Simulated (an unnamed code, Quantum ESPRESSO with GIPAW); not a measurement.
# From a field gradient to a quadrupolar line: 39K in KH2PO4

A plane-wave PAW calculation (PBEsol, the unnamed code) gives this electric field gradient, in 10²¹ V/m² and Cartesian axes, at one K site of KH2PO4 (atom 1; KO8; site symmetry 2):

```
      0.5807       -0.1384        0.0000
     -0.1384        0.3862        0.0000
      0.0000        0.0000       -0.9669
```

39K has spin 3/2, Q = 0.0603 barn and |γ|/2π = 1.9893 MHz/T. The cell is the Fdd2 form of a database entry, atoms relaxed, static and at 0 K. The PAW files were made for PBE.

**Task.** Find C_Q, η_Q and ν_Q, and the shift and width of the central transition under fast MAS at 9.4 T and 11.7 T.

1. The tensor is symmetric and traceless. Its eigenvalues, ordered by size, are V_xx = 0.3143, V_yy = 0.6526 and V_zz = -0.9669.

2. η_Q = (V_xx − V_yy)/V_zz = 0.350.

3. C_Q = eQV_zz/h. One unit of 10²¹ V/m² with one barn gives 24.18 MHz, so C_Q = 24.18 × 0.0603 × −0.9669 = -1.410 MHz. A spectrum shows its size, not its sign.

4. ν_Q = 3C_Q/[2I(2I−1)] = 0.705 MHz in size, and P_Q = |C_Q|√(1 + η²/3) = 1.438 MHz.

5. The resonances lie at ν0 = 18.70 and 23.28 MHz, so ν_Q/ν0 is 0.038 at most and second order holds. The centre of gravity moves by δ_Q = −(3/40)(P_Q/ν0)² F × 10⁶ ppm, with F = [I(I+1) − 3/4]/[I²(2I−1)²] = 0.3333: -148 ppm at 9.4 T and -95.5 ppm at 11.7 T.

6. Summing the second-order term over orientations gives a full width of 341 ppm (6.4 kHz) and 220 ppm (5.1 kHz). In ppm both fall as 1/B²: (9.4/11.7)² = 0.645. The spinning rate must pass the static width for this shape to show cleanly.

Cost of the run (unnamed code, SCF and fields at the nuclei, PBEsol, KPH2O4, 16 atoms, k-mesh 4×4×4, cutoff 420 eV): 4 s of wall time on 4 threads of Intel Xeon 6975P-C (Granite Rapids), shared host.

[Banner, clock, file and message-heading lines were taken out of the pw.x and gipaw.x logs.]

[Logs are printed without paths, hosts, clocks, repeated set-up lines and the standing remarks that a program may print on its own settings, such as how far it seeks lower states.]

[Hosts, paths, dates, database ids (printed as entryN), source tags and the programs' standing remarks are cut or masked in the printed files.]

[This study's Quantum ESPRESSO runs used a patched development version (8.0dev).]
